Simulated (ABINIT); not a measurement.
# CaS (Oldhamite): G0W0 in ABINIT against the plane-wave cutoff, part 2 of 2

Aim: move the plane-wave cutoff of a G0W0 run on CaS (Oldhamite) over a wide range.

ABINIT 10.8.3; LDA and many-body steps on it, plane waves. Known limits of the many-body steps: not at the basis limit; coarse k mesh.

So far. Step 5 (Empty states on the mesh, 4×4×4 mesh, 38 bands): On this mesh the gap is 2.141 eV. Step 6 (Screening, 4×4×4 mesh, 34 bands, screening to 106.1 eV): Local fields lower ε∞ by 14 %. On a Γ-centred mesh this coarse the value itself is usually too large, while a short band sum pulls it down.

The database entry behind the starting cell differs from later determinations by our own check (0.1 to 0.3 % short, probably kX units), so it need not match the best structure at ambient conditions.

### Step 8. Screening, 4×4×4 mesh, 34 bands, screening to 106.1 eV

This step: RPA screening on LDA, plane waves, norm-conserving pseudopotentials.

Input file run.abi:

```
acell 3*1.0 Angstrom
rprim 
  -0.000000000000 2.843000000000 2.843000000000
  2.843000000000 -0.000000000000 2.843000000000
  2.843000000000 2.843000000000 -0.000000000000
ntypat 2
znucl 20 16
natom 2
typat 1 2
xred 
  0.000000000000 0.000000000000 0.000000000000
  0.500000000000 0.500000000000 0.500000000000
pp_dirpath "pseudos"
pseudos "Ca.upf, S.upf"
ecut 24
ngkpt 4 4 4
nshiftk 1
shiftk 0 0 0
kptopt 1
chksymbreak 0
istwfk *1
occopt 1
irdwfk 1
optdriver 3
nband 34
ecuteps 3.9
inclvkb 2
awtr 1
symchi 1
indata_prefix "in"
outdata_prefix "out"
tmpdata_prefix "tmp"
```

The run is started by

```
OMP_NUM_THREADS=1 mpirun -n 4 abinit run.abi > log
```

Numbers of over 12 decimals in the logs are rounded to 6 here.

The log of the run:

```text
.Version 10.8.3 of ABINIT. v10.8.2 released Aug 2026.

 Symmetries : space group Fm -3 m (#225); Bravais cF (face-center cubic)
[... echo of the input left out ...]
== DATASET  1 ==================================================================
-   mpi_nproc: 4, omp_nthreads: 1 (-1 if OMP is not activated)

--- !DatasetInfo
iteration_state: {dtset: 1, }
dimensions: {natom: 2, nkpt: 8, mband: 34, nsppol: 1, nspinor: 1, nspden: 1, mpw: 1807, }
cutoff_energies: {ecut:  24.0, pawecutdg:  -1.0, }
electrons: {nelect:   1.60000000E+01, charge:   0.00000000E+00, occopt:   1.00000000E+00, tsmear:   1.00000000E-02, }

 SCREENING: Calculation of the susceptibility and dielectric matrices

 Based on a program developped by R.W. Godby, V. Olevano, G. Onida, and L. Reining.
 Incorporated in ABINIT by V. Olevano, G.-M. Rignanese, and M. Torrent.
.Using double precision arithmetic ; gwpc =  8

[... cell and pseudopotentials left out ...]
--------------------------------------------------------------------------------

 ==== K-mesh for the wavefunctions ====
 Number of points in the irreducible wedge :     8
[... list of points left out ...]
 Together with 48 symmetry operations and time-reversal symmetry
 yields    64 points in the full Brillouin Zone.

 ==== Q-mesh for the screening function ====
 Number of points in the irreducible wedge :     8
[... list of points left out ...]
 Together with 48 symmetry operations and time-reversal symmetry
 yields    64 points in the full Brillouin Zone.

 setmesh: FFT mesh size selected  =    24x   24x   24
          total number of points  =        13824

 vcoul_init : cutoff-mode = AUXILIARY_FUNCTION
 q-points for optical limit:   1
     1)      0.000010    0.000020    0.000030

- screening: taking advantage of time-reversal symmetry
- Maximum band index for partially occupied states nbvw = 8
- Remaining bands to be divided among processors   nbcw = 26
- Number of bands treated by each node ~6

 Number of electrons calculated from density =   16.0000; Expected =   16.0000
 average of density, n =  0.051590
 r_s =    1.6664
 omega_plasma =   21.9097 [eV]

 calculating chi0 at frequencies [eV] :
  1    0.000000E+00    0.000000E+00
  2    0.000000E+00    2.190973E+01

--------------------------------------------------------------------------------
  q-point number  1        q = ( 0.000000, 0.000000, 0.000000) [r.l.u.]
--------------------------------------------------------------------------------
[... chi0 elements left out ...]
 For q-point:  0.000010 0.000020 0.000030
  dielectric constant =   5.4209
  dielectric constant without local fields =   6.3317

  Average fulfillment of the sum rule on Im[epsilon] for q-point    1 :     46.59  [%]
[... wings left out ...]
  q-point number  2        q = ( 0.250000, 0.000000, 0.000000) [r.l.u.]
--------------------------------------------------------------------------------
[... chi0 elements left out ...]
  Average fulfillment of the sum rule on Im[epsilon] for q-point    2 :     67.19  [%]

 [... 6 further q-points ...]
```

Elapsed: 9.2 s, on 4 MPI ranks of Arm Neoverse N1, shared host; peak memory 0.39 GiB; 34 s of CPU time.

Numbers from this step:

```
ε∞ with local fields, on this mesh, along the program's q direction : 5.421
the same without local fields                                       : 6.332
plasma frequency                                                    : 21.91 eV
plane waves in the screening matrix                                 : 113
```

### Step 9. 24 Ha

The self-energy is evaluated for the states that the input lists, and the levels follow from it, in one-shot runs by the linearised quasiparticle equation.

This step: G0W0 on LDA, plane waves, norm-conserving pseudopotentials.

Edit run.abi of step 8 so:

```diff
@@ -23,8 +23,17 @@
 irdwfk 1
-optdriver 3
+optdriver 4
 nband 34
+gwcalctyp 0
+ecutsigx 24
+symsigma 1
+nkptgw 2
+kptgw 
+  0.0000000000 0.0000000000 0.0000000000
+  0.5000000000 0.5000000000 0.0000000000
+bdgw 
+  6 12
+  7 10
 ecuteps 3.9
-inclvkb 2
-awtr 1
-symchi 1
+irdscr 1
+ppmodel 1
 indata_prefix "in"
```

The log of the run:

```text
.Version 10.8.3 of ABINIT. v10.8.2 released Aug 2026.

 Symmetries : space group Fm -3 m (#225); Bravais cF (face-center cubic)
[... echo of the input left out ...]
== DATASET  1 ==================================================================
-   mpi_nproc: 4, omp_nthreads: 1 (-1 if OMP is not activated)

--- !DatasetInfo
iteration_state: {dtset: 1, }
dimensions: {natom: 2, nkpt: 8, mband: 34, nsppol: 1, nspinor: 1, nspden: 1, mpw: 1807, }
cutoff_energies: {ecut:  24.0, pawecutdg:  -1.0, }
electrons: {nelect:   1.60000000E+01, charge:   0.00000000E+00, occopt:   1.00000000E+00, tsmear:   1.00000000E-02, }

 SIGMA: Calculation of the GW corrections

 Based on a program developped by R.W. Godby, V. Olevano, G. Onida, and L. Reining.
 Incorporated in ABINIT by V. Olevano, G.-M. Rignanese, and M. Torrent.
.Using double precision arithmetic ; gwpc =  8

[... cell and pseudopotentials left out ...]
--------------------------------------------------------------------------------

 ==== K-mesh for the wavefunctions ====
 Number of points in the irreducible wedge :     8
[... list of points left out ...]
 Together with 48 symmetry operations and time-reversal symmetry
 yields    64 points in the full Brillouin Zone.

 ==== Q-mesh for screening function ====
 Number of points in the irreducible wedge :     8
[... list of points left out ...]
 Together with 48 symmetry operations and time-reversal symmetry
 yields    64 points in the full Brillouin Zone.

 vcoul_init : cutoff-mode = AUXILIARY_FUNCTION
 q-points for optical limit:   1
     1)      0.000010    0.000020    0.000030
 setmesh: FFT mesh size selected  =    36x   36x   36
          total number of points  =        46656

 Number of electrons calculated from density =   16.0000; Expected =   16.0000
[...]
number of omega for Sigma on real axis              0
 max omega for Sigma on real axis  [eV]           0.00
 zcut for avoiding poles [eV]                     0.10

 EPSILON^-1 parameters (SCR file):
 dimension of the eps^-1 matrix on file            113
 dimension of the eps^-1 matrix used               113
 number of plane-waves for wavefunctions          1807
 number of bands                                    34
 number of q-points in IBZ                           8
 number of frequencies                               2
 number of real frequencies                          1
 number of imag frequencies                          1

 matrix elements of self-energy operator (all in [eV])

 Perturbative Calculation

--- !SelfEnergy_ee
iteration_state: {dtset: 1, }
kpoint     : [   0.000,    0.000,    0.000, ]
spin       : 1
KS_gap     :    3.904
QP_gap     :    5.441
Delta_QP_KS:    1.537
data: !SigmaeeData |
     Band     E0 <VxcDFT>   SigX SigC(E0)      Z dSigC/dE  Sig(E)    E-E0       E
        6   4.005 -13.024 -16.099   2.395   0.787  -0.271 -13.559  -0.535   3.470
        7   4.005 -13.024 -16.099   2.395   0.787  -0.271 -13.559  -0.535   3.470
        8   4.005 -13.024 -16.099   2.395   0.787  -0.271 -13.559  -0.535   3.470
[...]
--- !SelfEnergy_ee
iteration_state: {dtset: 1, }
kpoint     : [   0.500,    0.500,    0.000, ]
spin       : 1
KS_gap     :    2.967
QP_gap     :    5.056
Delta_QP_KS:    2.088
data: !SigmaeeData |
     Band     E0 <VxcDFT>   SigX SigC(E0)      Z dSigC/dE  Sig(E)    E-E0       E
[...]
9   6.148 -10.487  -5.421  -3.294   0.820  -0.219  -9.033   1.454   7.602
       10   9.482 -15.063  -8.094  -3.804   0.807  -0.240 -12.510   2.553  12.035

== END DATASET(S) ==============================================================
================================================================================

 -outvars: echo values of variables after computation  --------
           etotal      0.0000000000E+00
            nband          34
             nkpt           8
          spgroup         225
 [... the other variables as echoed above ...]

 Calculation completed.
```

It took 5.1 s on 4 MPI ranks; peak memory 0.36 GiB; 19 s of CPU time.

Numbers from this step:

* G0W0 gap on the points computed: 4.132 eV
* starting gap on the mesh: 2.143 eV
* k of the valence top: 0, 0, 0
* k of the conduction bottom: 0.5, 0.5, 0
* Z at the valence top: 0.787
* Z at the conduction bottom: 0.82
* least direct G0W0 gap on the computed points: 5.056 eV

The gap on the mesh goes from 2.14 eV to 4.13 eV, a correction of +1.99 eV.

### Step 10. Screening, 4×4×4 mesh, 34 bands, screening to 106.1 eV

This step: RPA screening on LDA, plane waves, norm-conserving pseudopotentials.

Edit run.abi of step 9 so:

```diff
@@ -14,3 +14,3 @@
 pseudos "Ca.upf, S.upf"
-ecut 24
+ecut 30
 ngkpt 4 4 4
@@ -23,17 +23,8 @@
 irdwfk 1
-optdriver 4
+optdriver 3
 nband 34
-gwcalctyp 0
-ecutsigx 24
-symsigma 1
-nkptgw 2
-kptgw 
-  0.0000000000 0.0000000000 0.0000000000
-  0.5000000000 0.5000000000 0.0000000000
-bdgw 
-  6 12
-  7 10
 ecuteps 3.9
-irdscr 1
-ppmodel 1
+inclvkb 2
+awtr 1
+symchi 1
 indata_prefix "in"
```

The log of the run:

```text
.Version 10.8.3 of ABINIT. v10.8.2 released Aug 2026.

 Symmetries : space group Fm -3 m (#225); Bravais cF (face-center cubic)
[... echo of the input left out ...]
== DATASET  1 ==================================================================
-   mpi_nproc: 4, omp_nthreads: 1 (-1 if OMP is not activated)

--- !DatasetInfo
iteration_state: {dtset: 1, }
dimensions: {natom: 2, nkpt: 8, mband: 34, nsppol: 1, nspinor: 1, nspden: 1, mpw: 2468, }
cutoff_energies: {ecut:  30.0, pawecutdg:  -1.0, }
[...]
--------------------------------------------------------------------------------
[... chi0 elements left out ...]
 For q-point:  0.000010 0.000020 0.000030
  dielectric constant =   5.4258
  dielectric constant without local fields =   6.3371

  Average fulfillment of the sum rule on Im[epsilon] for q-point    1 :     46.55  [%]
[... wings left out ...]
  q-point number  2        q = ( 0.250000, 0.000000, 0.000000) [r.l.u.]
--------------------------------------------------------------------------------
[... chi0 elements left out ...]
  Average fulfillment of the sum rule on Im[epsilon] for q-point    2 :     67.14  [%]

 [... 6 further q-points ...]
```

It took 12 s on 4 MPI ranks; peak memory 0.43 GiB.

Numbers from this step:

| Item | Value |
| --- | --- |
| ε∞ with local fields, on this mesh, along the program's q direction | 5.426 |
| the same without local fields | 6.337 |
| plasma frequency | 21.91 eV |
| plane waves in the screening matrix | 113 |

### Step 11. 30 Ha

This step: G0W0 on LDA, plane waves, norm-conserving pseudopotentials.

Edit run.abi of step 10 so:

```diff
@@ -23,8 +23,17 @@
 irdwfk 1
-optdriver 3
+optdriver 4
 nband 34
+gwcalctyp 0
+ecutsigx 30
+symsigma 1
+nkptgw 2
+kptgw 
+  0.0000000000 0.0000000000 0.0000000000
+  0.5000000000 0.5000000000 0.0000000000
+bdgw 
+  6 12
+  7 10
 ecuteps 3.9
-inclvkb 2
-awtr 1
-symchi 1
+irdscr 1
+ppmodel 1
 indata_prefix "in"
```

The log of the run:

```text
.Version 10.8.3 of ABINIT. v10.8.2 released Aug 2026.

 Symmetries : space group Fm -3 m (#225); Bravais cF (face-center cubic)
[... echo of the input left out ...]
== DATASET  1 ==================================================================
-   mpi_nproc: 4, omp_nthreads: 1 (-1 if OMP is not activated)

--- !DatasetInfo
iteration_state: {dtset: 1, }
dimensions: {natom: 2, nkpt: 8, mband: 34, nsppol: 1, nspinor: 1, nspden: 1, mpw: 2468, }
cutoff_energies: {ecut:  30.0, pawecutdg:  -1.0, }
[...]
Band     E0 <VxcDFT>   SigX SigC(E0)      Z dSigC/dE  Sig(E)    E-E0       E
[...]
9   6.144 -10.499  -5.428  -3.297   0.820  -0.219  -9.044   1.455   7.599
       10   9.468 -15.088  -8.111  -3.810   0.806  -0.240 -12.534   2.554  12.022

== END DATASET(S) ==============================================================
================================================================================

 -outvars: echo values of variables after computation  --------
           etotal      0.0000000000E+00
            nband          34
             nkpt           8
          spgroup         225
 [... the other variables as echoed above ...]

 Calculation completed.
```

The job ended after 5.6 s (4 MPI ranks; peak memory 0.29 GiB).

Numbers from this step:

```
G0W0 gap on the points computed              : 4.130 eV
starting gap on the mesh                     : 2.141 eV
k of the valence top                         : 0, 0, 0
k of the conduction bottom                   : 0.5, 0.5, 0
least direct G0W0 gap on the computed points : 5.053 eV
```

Against the run before, the gap moves by −0.002 eV.

### Step 12. Screening, 4×4×4 mesh, 34 bands, screening to 106.1 eV

This step: RPA screening on LDA, plane waves, norm-conserving pseudopotentials.

Edit run.abi of step 11 so:

```diff
@@ -14,3 +14,3 @@
 pseudos "Ca.upf, S.upf"
-ecut 30
+ecut 38
 ngkpt 4 4 4
@@ -23,17 +23,8 @@
 irdwfk 1
-optdriver 4
+optdriver 3
 nband 34
-gwcalctyp 0
-ecutsigx 30
-symsigma 1
-nkptgw 2
-kptgw 
-  0.0000000000 0.0000000000 0.0000000000
-  0.5000000000 0.5000000000 0.0000000000
-bdgw 
-  6 12
-  7 10
 ecuteps 3.9
-irdscr 1
-ppmodel 1
+inclvkb 2
+awtr 1
+symchi 1
 indata_prefix "in"
```

The log of the run:

```text
.Version 10.8.3 of ABINIT. v10.8.2 released Aug 2026.

 Symmetries : space group Fm -3 m (#225); Bravais cF (face-center cubic)
[... echo of the input left out ...]
== DATASET  1 ==================================================================
-   mpi_nproc: 4, omp_nthreads: 1 (-1 if OMP is not activated)

--- !DatasetInfo
iteration_state: {dtset: 1, }
dimensions: {natom: 2, nkpt: 8, mband: 34, nsppol: 1, nspinor: 1, nspden: 1, mpw: 3511, }
cutoff_energies: {ecut:  38.0, pawecutdg:  -1.0, }
[...]
--------------------------------------------------------------------------------
[... chi0 elements left out ...]
 For q-point:  0.000010 0.000020 0.000030
  dielectric constant =   5.4257
  dielectric constant without local fields =   6.3370

  Average fulfillment of the sum rule on Im[epsilon] for q-point    1 :     46.55  [%]
[... wings left out ...]
  q-point number  2        q = ( 0.250000, 0.000000, 0.000000) [r.l.u.]
--------------------------------------------------------------------------------
[... chi0 elements left out ...]
  Average fulfillment of the sum rule on Im[epsilon] for q-point    2 :     67.14  [%]

 [... 6 further q-points ...]
```

Wall time 15 s (4 MPI ranks); peak memory 0.5 GiB; 58 s of CPU time.

Numbers from this step:

* ε∞ with local fields, on this mesh, along the program's q direction: 5.426
* the same without local fields: 6.337
* plasma frequency: 21.91 eV
* plane waves in the screening matrix: 113

### Step 13. 38 Ha

This step: G0W0 on LDA, plane waves, norm-conserving pseudopotentials.

Edit run.abi of step 12 so:

```diff
@@ -23,8 +23,17 @@
 irdwfk 1
-optdriver 3
+optdriver 4
 nband 34
+gwcalctyp 0
+ecutsigx 38
+symsigma 1
+nkptgw 2
+kptgw 
+  0.0000000000 0.0000000000 0.0000000000
+  0.5000000000 0.5000000000 0.0000000000
+bdgw 
+  6 12
+  7 10
 ecuteps 3.9
-inclvkb 2
-awtr 1
-symchi 1
+irdscr 1
+ppmodel 1
 indata_prefix "in"
```

The log of the run:

```text
.Version 10.8.3 of ABINIT. v10.8.2 released Aug 2026.

 Symmetries : space group Fm -3 m (#225); Bravais cF (face-center cubic)
[... echo of the input left out ...]
== DATASET  1 ==================================================================
-   mpi_nproc: 4, omp_nthreads: 1 (-1 if OMP is not activated)

--- !DatasetInfo
iteration_state: {dtset: 1, }
dimensions: {natom: 2, nkpt: 8, mband: 34, nsppol: 1, nspinor: 1, nspden: 1, mpw: 3511, }
cutoff_energies: {ecut:  38.0, pawecutdg:  -1.0, }
[...]
Band     E0 <VxcDFT>   SigX SigC(E0)      Z dSigC/dE  Sig(E)    E-E0       E
[...]
9   6.145 -10.499  -5.428  -3.298   0.820  -0.219  -9.045   1.454   7.598
       10   9.468 -15.088  -8.112  -3.805   0.806  -0.240 -12.531   2.557  12.025

== END DATASET(S) ==============================================================
================================================================================

 -outvars: echo values of variables after computation  --------
           etotal      0.0000000000E+00
            nband          34
             nkpt           8
          spgroup         225
 [... the other variables as echoed above ...]

 Calculation completed.
```

Wall time 6.7 s (4 MPI ranks); peak memory 0.49 GiB; 25 s of CPU time.

This step gave:

```yaml
g0w0_gap_on_the_points_computed: 4.129 eV
starting_gap_on_the_mesh: 2.141 eV
k_of_the_valence_top: 0, 0, 0
k_of_the_conduction_bottom: 0.5, 0.5, 0
least_direct_g0w0_gap_on_the_computed_points: 5.051 eV
```

Against the run before, the gap moves by −0.001 eV.

### Step 14. Side by side

Times are wall times on 4 MPI ranks of Arm Neoverse N1, shared host, good to a factor of about two. A run's time includes the screening step that it read.

```csv
run,mesh,bands,screening cutoff (eV),DFT gap (eV),gap on the mesh (eV),direct (eV),ε∞ used,time
18 Ha,4×4×4,34,106.1,2.189,4.168,5.094,5.34,14 s
24 Ha,4×4×4,34,106.1,2.143,4.132,5.056,5.42,14 s
30 Ha,4×4×4,34,106.1,2.141,4.130,5.053,5.43,17 s
38 Ha,4×4×4,34,106.1,2.141,4.129,5.051,5.43,22 s
```

### Step 15. Summary of results

- 18 Ha: 4.168 eV
- 24 Ha: 4.132 eV
- 30 Ha: 4.130 eV
- 38 Ha: 4.129 eV
- known limits: not at the basis limit; coarse k mesh

**Reading.** The setting moved: plane-wave cutoff. From 18 Ha to 38 Ha the gap moves by −0.04 eV. It holds to 0.03 eV from 24 Ha on. Bands and screening cutoff are coupled, so a series along one setting does not show full convergence. Bands and cutoff are finite, so the gap is not at the basis limit. The miss can reach some tenths of an eV and take either sign; the mesh is an error of its own. In the G0W0 runs levels were corrected at 2 k points alone, so a gap called «on the mesh» is the least over those, and an edge elsewhere would be missed. The 4×4×4 mesh is coarse for this cell, which bears on the long-range parts of exchange and screening.

[Paths, hosts, dates, memory and timing lines, banners, echoed tables and standing remarks are left out of the program output.]

[Logs are printed without paths, hosts, clocks, repeated set-up lines and the standing remarks that a program may print on its own settings, such as how far it seeks lower states.]

[Runs of the session that timed out or met a known fault of the program may be left out.]

[Hosts, paths, dates, database ids (printed as entryN), source tags and the programs' standing remarks are cut or masked in the printed files.]

[G0W0 gaps are taken among the corrected bands and points alone; a level outside them can change the order at an edge.]

[Where the unnamed code stands beside ABINIT at settings called matched, ABINIT's density can come from a denser mesh and the files from another edition; pairs whose starting gaps differed by over 0.03 eV were left out, so agreement reads better than it is.]
